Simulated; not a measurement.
# La2O3 (P-3m1): the gap under strain at three levels, part 3 of 4

Aim: how the gap of La2O3 (P-3m1) follows strain, by a semilocal functional, a hybrid and G0W0.

A semilocal functional, HSE06 and G0W0, plane waves, PAW. Known limits of the many-body steps: not at the basis limit; f levels unsure; no spin-orbit coupling; coarse k mesh.

So far. Step 12 (Hydrostatic +2.0 %: G0W0): The gap on the mesh goes from 3.72 eV to 5.31 eV, a correction of +1.59 eV. Between the two edge states, bare exchange in place of the xc potential would open the gap by 10.56 eV, and correlation takes back 8.97 eV. Step 13 (Hydrostatic +2.0 %: HSE06): The gap stands +1.42 eV against PBE.

**14. Uniaxial along z +1.5 %: relaxing the ions**

This step: DFT, PBE, plane waves, PAW; PAW set soft_1.

The cell differs from the one that the last finished run ended in (a 4.009 → 3.931 Å, b 4.009 → 3.931 Å, c 6.234 → 6.204 Å).

File input.yaml:

```yaml
crystal:
  lattice:
    - [3.930777878, 0.0, 0.0]
    - [-1.965388939, 3.404153499, 0.0]
    - [0.0, 0.0, 6.2036328228]
  atoms:
    - { symbol: La, position: [0.6666666667, 0.3333333333, 0.7539413369] }
    - { symbol: La, position: [0.3333333333, 0.6666666667, 0.2460586631] }
    - { symbol: O, position: [0.6666666667, 0.3333333333, 0.3539565623] }
    - { symbol: O, position: [0.3333333333, 0.6666666667, 0.6460434377] }
    - { symbol: O, position: [0.0, 0.0, 0.0] }
kpoints:
  mp_grid: { grid: [6, 6, 4] }
hamiltonian:
  xc: pbe
  pseudopotentials: { kind: paw, paw: { folder: soft_1 } }
scf:
  occupations: { method: fermi_dirac, width: 0.02 }
relax:
  f_tol: 0.01
output:
  write_density: true
  write_potential: true
  elf: true
  volumetric_format: npy
```

Launch:

```sh
$ dft run input.yaml --threads 2 --pin off --max-ram 73728MiB --backend cuda --events-out ev --progress --plain --runs-dir out --devices 1 --max-vram 13GiB
```

Numbers of over 12 decimals in the logs are rounded to 6 here.

The log of the run:

```text
GPUs: using 1 of 1 available (devices: 1).
[...]
GPU FFT provider: cuFFT
GPU libraries: cuBLAS 13.8.2, cuFFT 12.4.0, cuSOLVER 12.3.4
Crystal: 5 atoms, lattice volume = 83.011 Å³
Basis set: ecut = 420 eV, 1665 PW (Γ), exchange–correlation on 54×54×90 points (8 copies of the dense FFT grid, shifted against one another)
Bands: 25, of which v1, the nominal top of the filled ones, is band 20 counted from 1 (19 counted from 0)
[...]
--- Relaxed structure (5 steps of the walk, 4 accepted, 0 SCFs on fresh bases) ---
  F+E_penalty+E_count = -14212.49653667 eV   max|allowed force component| = 4.179e-4 eV/Å
  atoms:
    - { symbol: La, position: [0.666667, 0.333333, 0.752659] }
    - { symbol: La, position: [0.333333, 0.666667, 0.247341] }
    - { symbol: O, position: [0.666667, 0.333333, 0.354958] }
    - { symbol: O, position: [0.333333, 0.666667, 0.645042] }
    - { symbol: O, position: [0, 0, 0] }
[key lines of the parts left out:]
SCF converged after 4 iterations
Free energy (F): -14212.496537 eV
Fermi energy:    11.356014 eV
```

Elapsed: 12 s, on 1 × NVIDIA H100 80GB HBM3 (shared by 6 runs) with 2 threads of AMD EPYC 7R13 (Zen 3), shared host; peak memory 1 GiB.

Step by step:

```
step  energy less that of the first step (eV)  largest force component (eV/Å)
   1                                   0.0000                          0.1288
   2                                   0.0056                          0.3647
   3                                  -0.0010                          0.0253
   4                                  -0.0011                          0.0118
   5                                  -0.0011                          0.0004
```

Relaxation step 2 was tried and not accepted.

The run keeps the 12 symmetry operations that it works with, so distortions that break them were not tested.

Final coordinates:

```cif
data_structure
_symmetry_space_group_name_H-M 'P 1'
_symmetry_Int_Tables_number 1
_cell_length_a 3.9308
_cell_length_b 3.9308
_cell_length_c 6.2036
_cell_angle_alpha 90.000
_cell_angle_beta 90.000
_cell_angle_gamma 120.000
_cell_volume 83.01
loop_
_atom_site_label
_atom_site_type_symbol
_atom_site_fract_x
_atom_site_fract_y
_atom_site_fract_z
_atom_site_occupancy
La1 La 0.66667 0.33333 0.75266 1
La2 La 0.33333 0.66667 0.24734 1
O3 O 0.66667 0.33333 0.35496 1
O4 O 0.33333 0.66667 0.64504 1
O5 O 0.00000 0.00000 0.00000 1
```

**15. Uniaxial along z +1.5 %: PBE**

File input.yaml:

```yaml
crystal:
  lattice:
    - [3.930777878, 0.0, 0.0]
    - [-1.965388939, 3.404153499, 0.0]
    - [0.0, 0.0, 6.2036328228]
  atoms:
    - { symbol: La, position: [0.6666666667, 0.3333333333, 0.7526591112] }
    - { symbol: La, position: [0.3333333333, 0.6666666667, 0.2473408888] }
    - { symbol: O, position: [0.6666666667, 0.3333333333, 0.3549578933] }
    - { symbol: O, position: [0.3333333333, 0.6666666667, 0.6450421067] }
    - { symbol: O, position: [0.0, 0.0, 0.0] }
kpoints:
  mp_grid: { grid: [12, 12, 4] }
  band_path:
    path:
      - [0.0, 0.0, 0.0]
      - [0.5, 0.0, 0.0]
      - [0.33333333, 0.33333333, 0.0]
      - [0.0, 0.0, 0.5]
      - [0.5, 0.0, 0.5]
      - [0.33333333, 0.33333333, 0.5]
    npoints: 1
hamiltonian:
  xc: pbe
  pseudopotentials: { kind: paw, paw: { folder: soft_1 } }
scf:
  occupations: { method: fermi_dirac, width: 0.02 }
  n_extra_bands: 5
output:
  eigenvalues: true
  forces: true
  stress: true
```

The log of the run:

```text
[...]
GPUs: using 1 of 1 available (devices: 1).
[...]
GPU FFT provider: cuFFT
GPU libraries: cuBLAS 13.8.2, cuFFT 12.4.0, cuSOLVER 12.3.4
Crystal: 5 atoms, lattice volume = 83.011 Å³
Basis set: ecut = 420 eV, 1665 PW (Γ), exchange–correlation on 54×54×90 points (8 copies of the dense FFT grid, shifted against one another)
[...]
k-point 0: bands = [... 16 lower, 7.8068, 9.0806, 9.0806, 9.3375, 13.6711, 14.0451, 14.0451, 14.4872, ... 1 higher]
  k-point 1: bands = [... 16 lower, 8.1503, 9.0502, 9.1193, 9.1193, 13.8096, 14.0939, 14.0939, 14.4869, ... 1 higher]
  k-point 2: bands = [... 16 lower, 8.4659, 8.6653, 9.1631, 9.1631, 14.0453, 14.1377, 14.1377, 14.2547, ... 1 higher]
  k-point 68: bands = [... 16 lower, 8.8951, 9.1495, 9.1495, 9.2110, 13.6506, 14.2223, 14.2641, 14.2641, ... 1 higher]
[key lines of the parts left out:]
SCF converged after 10 iterations
Free energy (F): -14212.496528 eV
Fermi energy:    11.361913 eV
P = ⅓ Tr σ = 0.4154 GPa (4.154 kbar)
```

It took 11 s on 1 × NVIDIA H100 80GB HBM3 (shared by 6 runs) with 2 threads; peak memory 0.99 GiB.

This step gave:

- pressure: 0.4154 GPa
- gap: 3.838 eV
- valence top at: k = (0.250, 0.250, -0.500)
- conduction bottom at: M
- least direct gap: 3.964 eV

The gap is indirect, with the least direct gap 0.13 eV higher.

**16. Uniaxial along z +1.5 %: G0W0**

This step: G0W0 on PBE, plane waves, PAW; PAW set soft_1.

input.yaml, the sections that differ from step 15:

```yaml
kpoints:
  mp_grid: { grid: [6, 6, 2] }
scf:
  occupations: { method: fixed }
gw:
  n_empty_bands: 307
  ecut_chi: 140
  qp_bands: [v2, c2]
  qp_kpoints: band_edges
  screening: { model: contour_deformation }
# crystal, hamiltonian: as in step 15
# output: removed
```

The log of the run:

```text
GPUs: using 1 of 1 available (devices: 1).
[...]
GPU FFT provider: cuFFT
GPU libraries: cuBLAS 13.8.2, cuFFT 12.4.0, cuSOLVER 12.3.4
Crystal: 5 atoms, lattice volume = 83.011 Å³
Basis set: ecut = 420 eV, 1665 PW (Γ)
Bands: 25, of which v1, the nominal top of the filled ones, is band 20 counted from 1 (19 counted from 0)
Symmetry: 12 space group operations
[...]
k-points: 14 of 72
[...]
12    22     14.1191   -14.8284    -7.4024   -24.9493  0.7540    17.0260    16.8376  root ?
    13    19      9.1483   -24.7964     4.2973   -19.9387  0.7373     8.5831     8.5879  root
    13    20      9.2125   -25.4849     4.1894   -20.7670  0.7491     8.6803     8.6840  root
    13    21     13.6515   -11.7047    -5.5520   -19.0382  0.7858    15.4819    15.4330  root
    13    22     14.2226   -13.9228    -7.0917   -23.5131  0.7589    16.8722    16.7212  root ?
[key lines of the parts left out:]
SCF converged after 10 iterations
Free energy (F): -14212.494591 eV
Fermi energy:    9.418518 eV
```

The job ended after 26 s (1 × NVIDIA H100 80GB HBM3 (shared by 6 runs) with 2 threads; peak memory 1.4 GiB; 38 s of CPU time).

Numbers from this step:

```
bands summed                                 : 327
RPA ε∞ on this mesh (eigenvalues)            : 4.476, 4.593, 4.593
plane waves in the screening matrix          : 311
G0W0 gap on the mesh                         : 5.460 eV
k of the valence top                         : 0.1667, 0.3333, -0.5
k of the conduction bottom                   : 0.3333, 0.3333, 0
starting gap on the mesh                     : 3.850 eV
least direct G0W0 gap on the computed points : 5.544 eV
```

The gap on the mesh goes from 3.85 eV to 5.46 eV, a correction of +1.61 eV, though a band edge has moved to another state.

**17. Uniaxial along z +1.5 %: HSE06**

This step: DFT, HSE06, plane waves, PAW; PAW set soft_1.

input.yaml, as its differences from that of step 16:

```diff
@@ -13,4 +13,13 @@
   mp_grid: { grid: [6, 6, 2] }
+  band_path:
+    path:
+      - [0.0, 0.0, 0.0]
+      - [0.5, 0.0, 0.0]
+      - [0.33333333, 0.33333333, 0.0]
+      - [0.0, 0.0, 0.5]
+      - [0.5, 0.0, 0.5]
+      - [0.33333333, 0.33333333, 0.5]
+    npoints: 1
 hamiltonian:
-  xc: pbe
+  xc: hse06
   pseudopotentials: { kind: paw, paw: { folder: soft_1 } }
@@ -18,7 +27,8 @@
   occupations: { method: fixed }
-gw:
-  n_empty_bands: 307
-  ecut_chi: 140
-  qp_bands: [v2, c2]
-  qp_kpoints: band_edges
-  screening: { model: contour_deformation }
+  n_extra_bands: 5
+output:
+  eigenvalues: true
+  write_density: true
+  write_potential: true
+  elf: true
+  volumetric_format: npy
```

The log of the run:

```text
[...]
GPUs: using 1 of 1 available (devices: 1).
[...]
GPU FFT provider: cuFFT
GPU libraries: cuBLAS 13.8.2, cuFFT 12.4.0, cuSOLVER 12.3.4
Crystal: 5 atoms, lattice volume = 83.011 Å³
Basis set: ecut = 420 eV, 1665 PW (Γ)
Bands: 25, of which v1, the nominal top of the filled ones, is band 20 counted from 1 (19 counted from 0)
Symmetry: 12 space group operations
[...]
k-points: 14 of 72
[...]
Fermi energy:    8.478576 eV
[...]
--- Band table (eV; the first three rows and the last of 14) ---
  k-point 0: bands = [... 16 lower, 6.7292, 8.1275, 8.1275, 8.4167, 14.5082, 14.7959, 14.7959, 15.1018, ... 1 higher]
  k-point 1: bands = [... 16 lower, 7.4927, 7.6692, 8.2100, 8.2100, 15.1765, 15.1765, 15.3790, 15.3856, ... 1 higher]
  k-point 2: bands = [... 16 lower, 7.3230, 7.7564, 8.1062, 8.3083, 14.5342, 14.9615, 15.1039, 15.3761, ... 1 higher]
  k-point 13: bands = [... 16 lower, 7.8824, 8.1801, 8.1801, 8.2618, 14.3487, 15.1241, 15.7137, 15.7137, ... 1 higher]
[key lines of the parts left out:]
Free energy (F): -14220.994354 eV
```

Run time: 29 s. Hardware: 1 × NVIDIA H100 80GB HBM3 (shared by 6 runs) with 2 threads; peak memory 1.4 GiB.

Numbers from this step:

* gap: 5.321 eV
* valence top at: L
* conduction bottom at: K
* least direct gap: 5.416 eV

The gap stands +1.48 eV against PBE, and the valence top moves to (0.500, 0.000, 0.500), and the conduction bottom moves to (0.333, 0.333, 0.000).

**18. Biaxial in xy +3.0 %: relaxing the ions**

This step: DFT, PBE, plane waves, PAW; PAW set soft_1.

The cell differs from the one that the last finished run ended in (a 3.931 → 4.049 Å, b 3.931 → 4.049 Å, c 6.204 → 6.112 Å).

File input.yaml:

```yaml
crystal:
  lattice:
    - [4.0487012144, 0.0, 0.0]
    - [-2.0243506072, 3.506278104, 0.0]
    - [0.0, 0.0, 6.11195352]
  atoms:
    - { symbol: La, position: [0.6666666667, 0.3333333333, 0.7539413369] }
    - { symbol: La, position: [0.3333333333, 0.6666666667, 0.2460586631] }
    - { symbol: O, position: [0.6666666667, 0.3333333333, 0.3539565623] }
    - { symbol: O, position: [0.3333333333, 0.6666666667, 0.6460434377] }
    - { symbol: O, position: [0.0, 0.0, 0.0] }
kpoints:
  mp_grid: { grid: [6, 6, 4] }
hamiltonian:
  xc: pbe
  pseudopotentials: { kind: paw, paw: { folder: soft_1 } }
scf:
  occupations: { method: fermi_dirac, width: 0.02 }
relax:
  f_tol: 0.01
```

The log of the run:

```text
GPUs: using 1 of 1 available (devices: 1).
[...]
GPU FFT provider: cuFFT
GPU libraries: cuBLAS 13.8.2, cuFFT 12.4.0, cuSOLVER 12.3.4
Crystal: 5 atoms, lattice volume = 86.765 Å³
Basis set: ecut = 420 eV, 1725 PW (Γ), exchange–correlation on 60×60×90 points (8 copies of the dense FFT grid, shifted against one another)
Bands: 25, of which v1, the nominal top of the filled ones, is band 20 counted from 1 (19 counted from 0)
[...]
max |Σ_I F_I| component: 1.73e-18 eV/Å
--- Relaxed structure (5 steps of the walk, 4 accepted, 0 SCFs on fresh bases) ---
  F+E_penalty+E_count = -14212.40447564 eV   max|allowed force component| = 8.019e-4 eV/Å
  atoms:
    - { symbol: La, position: [0.666667, 0.333333, 0.750981] }
    - { symbol: La, position: [0.333333, 0.666667, 0.249019] }
    - { symbol: O, position: [0.666667, 0.333333, 0.353428] }
    - { symbol: O, position: [0.333333, 0.666667, 0.646572] }
    - { symbol: O, position: [0, 0, 0] }
[key lines of the parts left out:]
SCF converged after 4 iterations
Free energy (F): -14212.404476 eV
Fermi energy:    10.777889 eV
```

The job ended after 6.8 s (1 × NVIDIA H100 80GB HBM3 (shared by 6 runs) with 2 threads; peak memory 0.99 GiB; 4.7 s of CPU time).

The steps of the relaxation:

```
step  energy less that of the first step (eV)  largest force component (eV/Å)
   1                                   0.0000                          0.3632
   2                                   0.1216                          1.5210
   3                                  -0.0068                          0.0262
   4                                  -0.0069                          0.0192
   5                                  -0.0069                          0.0008
```

Relaxation step 2 was tried and not accepted.

The run keeps the 12 symmetry operations that it works with, so distortions that break them were not tested.

The atoms that moved most (Å):

```
atom     dx     dy      dz  length
 La1  0.000  0.000  -0.018   0.018
 La2  0.000  0.000   0.018   0.018
```

Final coordinates:

```cif
data_structure
_symmetry_space_group_name_H-M 'P 1'
_symmetry_Int_Tables_number 1
_cell_length_a 4.0487
_cell_length_b 4.0487
_cell_length_c 6.1120
_cell_angle_alpha 90.000
_cell_angle_beta 90.000
_cell_angle_gamma 120.000
_cell_volume 86.76
loop_
_atom_site_label
_atom_site_type_symbol
_atom_site_fract_x
_atom_site_fract_y
_atom_site_fract_z
_atom_site_occupancy
La1 La 0.66667 0.33333 0.75098 1
La2 La 0.33333 0.66667 0.24902 1
O3 O 0.66667 0.33333 0.35343 1
O4 O 0.33333 0.66667 0.64657 1
O5 O 0.00000 0.00000 0.00000 1
```

**19. Biaxial in xy +3.0 %: PBE**

File input.yaml:

```yaml
crystal:
  lattice:
    - [4.0487012144, 0.0, 0.0]
    - [-2.0243506072, 3.506278104, 0.0]
    - [0.0, 0.0, 6.11195352]
  atoms:
    - { symbol: La, position: [0.6666666667, 0.3333333333, 0.7509805552] }
    - { symbol: La, position: [0.3333333333, 0.6666666667, 0.2490194448] }
    - { symbol: O, position: [0.6666666667, 0.3333333333, 0.353428397] }
    - { symbol: O, position: [0.3333333333, 0.6666666667, 0.646571603] }
    - { symbol: O, position: [0.0, 0.0, 0.0] }
kpoints:
  mp_grid: { grid: [12, 12, 4] }
  band_path:
    path:
      - [0.0, 0.0, 0.0]
      - [0.5, 0.0, 0.0]
      - [0.33333333, 0.33333333, 0.0]
      - [0.0, 0.0, 0.5]
      - [0.5, 0.0, 0.5]
      - [0.33333333, 0.33333333, 0.5]
    npoints: 1
hamiltonian:
  xc: pbe
  pseudopotentials: { kind: paw, paw: { folder: soft_1 } }
scf:
  occupations: { method: fermi_dirac, width: 0.02 }
  n_extra_bands: 5
output:
  eigenvalues: true
  forces: true
  stress: true
```

The log of the run:

```text
[...]
GPUs: using 1 of 1 available (devices: 1).
[...]
GPU FFT provider: cuFFT
GPU libraries: cuBLAS 13.8.2, cuFFT 12.4.0, cuSOLVER 12.3.4
Crystal: 5 atoms, lattice volume = 86.765 Å³
Basis set: ecut = 420 eV, 1725 PW (Γ), exchange–correlation on 60×60×90 points (8 copies of the dense FFT grid, shifted against one another)
[...]
k-point 0: bands = [... 16 lower, 7.4020, 8.6045, 8.6045, 8.8186, 12.9229, 13.2319, 13.2319, 13.7266, ... 1 higher]
  k-point 1: bands = [... 16 lower, 7.7028, 8.5370, 8.6530, 8.6530, 13.0796, 13.2823, 13.2823, 13.7258, ... 1 higher]
  k-point 2: bands = [... 16 lower, 7.8301, 8.2860, 8.7083, 8.7083, 13.2612, 13.3269, 13.3269, 13.6091, ... 1 higher]
  k-point 68: bands = [... 16 lower, 8.3594, 8.5808, 8.7168, 8.7168, 12.9397, 13.4867, 13.4969, 13.4969, ... 1 higher]
[key lines of the parts left out:]
SCF converged after 10 iterations
Free energy (F): -14212.404446 eV
Fermi energy:    10.782917 eV
P = ⅓ Tr σ = -5.2416 GPa (-52.416 kbar)
```

It took 6.5 s on 1 × NVIDIA H100 80GB HBM3 (shared by 6 runs) with 2 threads; peak memory 0.98 GiB; 6.5 s of CPU time.

Numbers from this step:

| Property | Result |
| --- | --- |
| pressure | -5.242 GPa |
| gap | 3.617 eV |
| valence top at | L |
| conduction bottom at | K |
| least direct gap | 3.950 eV |

The gap is indirect, with the least direct gap 0.33 eV higher. The pressure of -5 GPa says that this functional would shrink the cell; it is kept.

**20. Biaxial in xy +3.0 %: G0W0**

This step: G0W0 on PBE, plane waves, PAW; PAW set soft_1.

input.yaml, the sections that differ from step 19:

```yaml
kpoints:
  mp_grid: { grid: [6, 6, 2] }
scf:
  occupations: { method: fixed }
gw:
  n_empty_bands: 307
  ecut_chi: 140
  qp_bands: [v2, c2]
  qp_kpoints: band_edges
  screening: { model: contour_deformation }
# crystal, hamiltonian: as in step 19
# output: removed
```

The log of the run:

```text
GPUs: using 1 of 1 available (devices: 1).
[...]
GPU FFT provider: cuFFT
GPU libraries: cuBLAS 13.8.2, cuFFT 12.4.0, cuSOLVER 12.3.4
Crystal: 5 atoms, lattice volume = 86.765 Å³
Basis set: ecut = 420 eV, 1725 PW (Γ)
Bands: 25, of which v1, the nominal top of the filled ones, is band 20 counted from 1 (19 counted from 0)
Symmetry: 12 space group operations
[...]
k-points: 14 of 72
[...]
12    22     13.3917   -15.4865    -7.8174   -26.1313  0.7402    16.4687    16.2191  root ?
    13    19      8.7146   -24.6298     4.2884   -19.8112  0.7307     8.1799     8.1844  root
    13    20      8.7146   -24.6298     4.2884   -19.8112  0.7307     8.1799     8.1844  root
    13    21     12.9416   -11.9632    -5.7475   -19.5890  0.7765    14.8834    14.8199  root
    13    22     13.4873   -14.6498    -7.4763   -24.7471  0.7442    16.3121    16.1083  root ?
[key lines of the parts left out:]
SCF converged after 10 iterations
Free energy (F): -14212.399543 eV
Fermi energy:    8.963191 eV
```

It took 18 s on 1 × NVIDIA H100 80GB HBM3 (shared by 6 runs) with 2 threads; peak memory 1.4 GiB.

Numbers from this step:

* bands summed: 327
* RPA ε∞ on this mesh (eigenvalues): 4.557, 4.557, 4.575
* plane waves in the screening matrix: 311
* G0W0 gap on the mesh: 5.157 eV
* k of the valence top: 0, -0.5, -0.5
* k of the conduction bottom: 0.3333, 0.3333, 0
* starting gap on the mesh: 3.620 eV
* least direct G0W0 gap on the computed points: 5.512 eV

The gap on the mesh goes from 3.62 eV to 5.16 eV, a correction of +1.54 eV. Between the two edge states, bare exchange in place of the xc potential would open the gap by 10.46 eV, and correlation takes back 8.92 eV.

**21. Biaxial in xy +3.0 %: HSE06**

This step: DFT, HSE06, plane waves, PAW; PAW set soft_1.

input.yaml, as its differences from that of step 20:

```diff
@@ -13,4 +13,13 @@
   mp_grid: { grid: [6, 6, 2] }
+  band_path:
+    path:
+      - [0.0, 0.0, 0.0]
+      - [0.5, 0.0, 0.0]
+      - [0.33333333, 0.33333333, 0.0]
+      - [0.0, 0.0, 0.5]
+      - [0.5, 0.0, 0.5]
+      - [0.33333333, 0.33333333, 0.5]
+    npoints: 1
 hamiltonian:
-  xc: pbe
+  xc: hse06
   pseudopotentials: { kind: paw, paw: { folder: soft_1 } }
@@ -18,7 +27,4 @@
   occupations: { method: fixed }
-gw:
-  n_empty_bands: 307
-  ecut_chi: 140
-  qp_bands: [v2, c2]
-  qp_kpoints: band_edges
-  screening: { model: contour_deformation }
+  n_extra_bands: 5
+output:
+  eigenvalues: true
```

The log of the run:

```text
[...]
GPUs: using 1 of 1 available (devices: 1).
[...]
GPU FFT provider: cuFFT
GPU libraries: cuBLAS 13.8.2, cuFFT 12.4.0, cuSOLVER 12.3.4
Crystal: 5 atoms, lattice volume = 86.765 Å³
Basis set: ecut = 420 eV, 1725 PW (Γ)
Bands: 25, of which v1, the nominal top of the filled ones, is band 20 counted from 1 (19 counted from 0)
Symmetry: 12 space group operations
[...]
k-points: 14 of 72
[...]
Fermi energy:    8.043801 eV
[...]
--- Band table (eV; the first three rows and the last of 14) ---
  k-point 0: bands = [... 16 lower, 6.3506, 7.6735, 7.6735, 7.9076, 13.7021, 13.9780, 13.9780, 14.4492, ... 1 higher]
  k-point 1: bands = [... 16 lower, 6.8604, 7.3186, 7.7788, 7.7788, 14.3888, 14.3888, 14.6004, 14.9341, ... 1 higher]
  k-point 2: bands = [... 16 lower, 6.8271, 7.3262, 7.6356, 7.8492, 13.8813, 14.2108, 14.2590, 14.5357, ... 1 higher]
  k-point 13: bands = [... 16 lower, 7.3582, 7.6380, 7.7728, 7.7728, 13.6493, 14.4440, 15.0160, 15.0160, ... 1 higher]
[key lines of the parts left out:]
Free energy (F): -14220.837258 eV
```

Elapsed: 28 s, on 1 × NVIDIA H100 80GB HBM3 (shared by 6 runs) with 2 threads; peak memory 1.4 GiB.

Numbers from this step:

```yaml
gap: 5.018 eV
valence_top_at: L
conduction_bottom_at: K
least_direct_gap: 5.398 eV
```

The gap stands +1.40 eV against PBE.

(Continued in part 4 of 4.)

[Paths, hosts, dates, memory and timing lines, banners, echoed tables and standing remarks are left out of the program output.]

[Logs are printed without paths, hosts, clocks, repeated set-up lines and the standing remarks that a program may print on its own settings, such as how far it seeks lower states.]

[Runs of the session that timed out or met a known fault of the program may be left out.]

[Cells called generated may have been cut or substituted from an entry of the Crystallography Open Database or the Materials Project.]

[Hosts, paths, dates, database ids (printed as entryN), source tags and the programs' standing remarks are cut or masked in the printed files.]
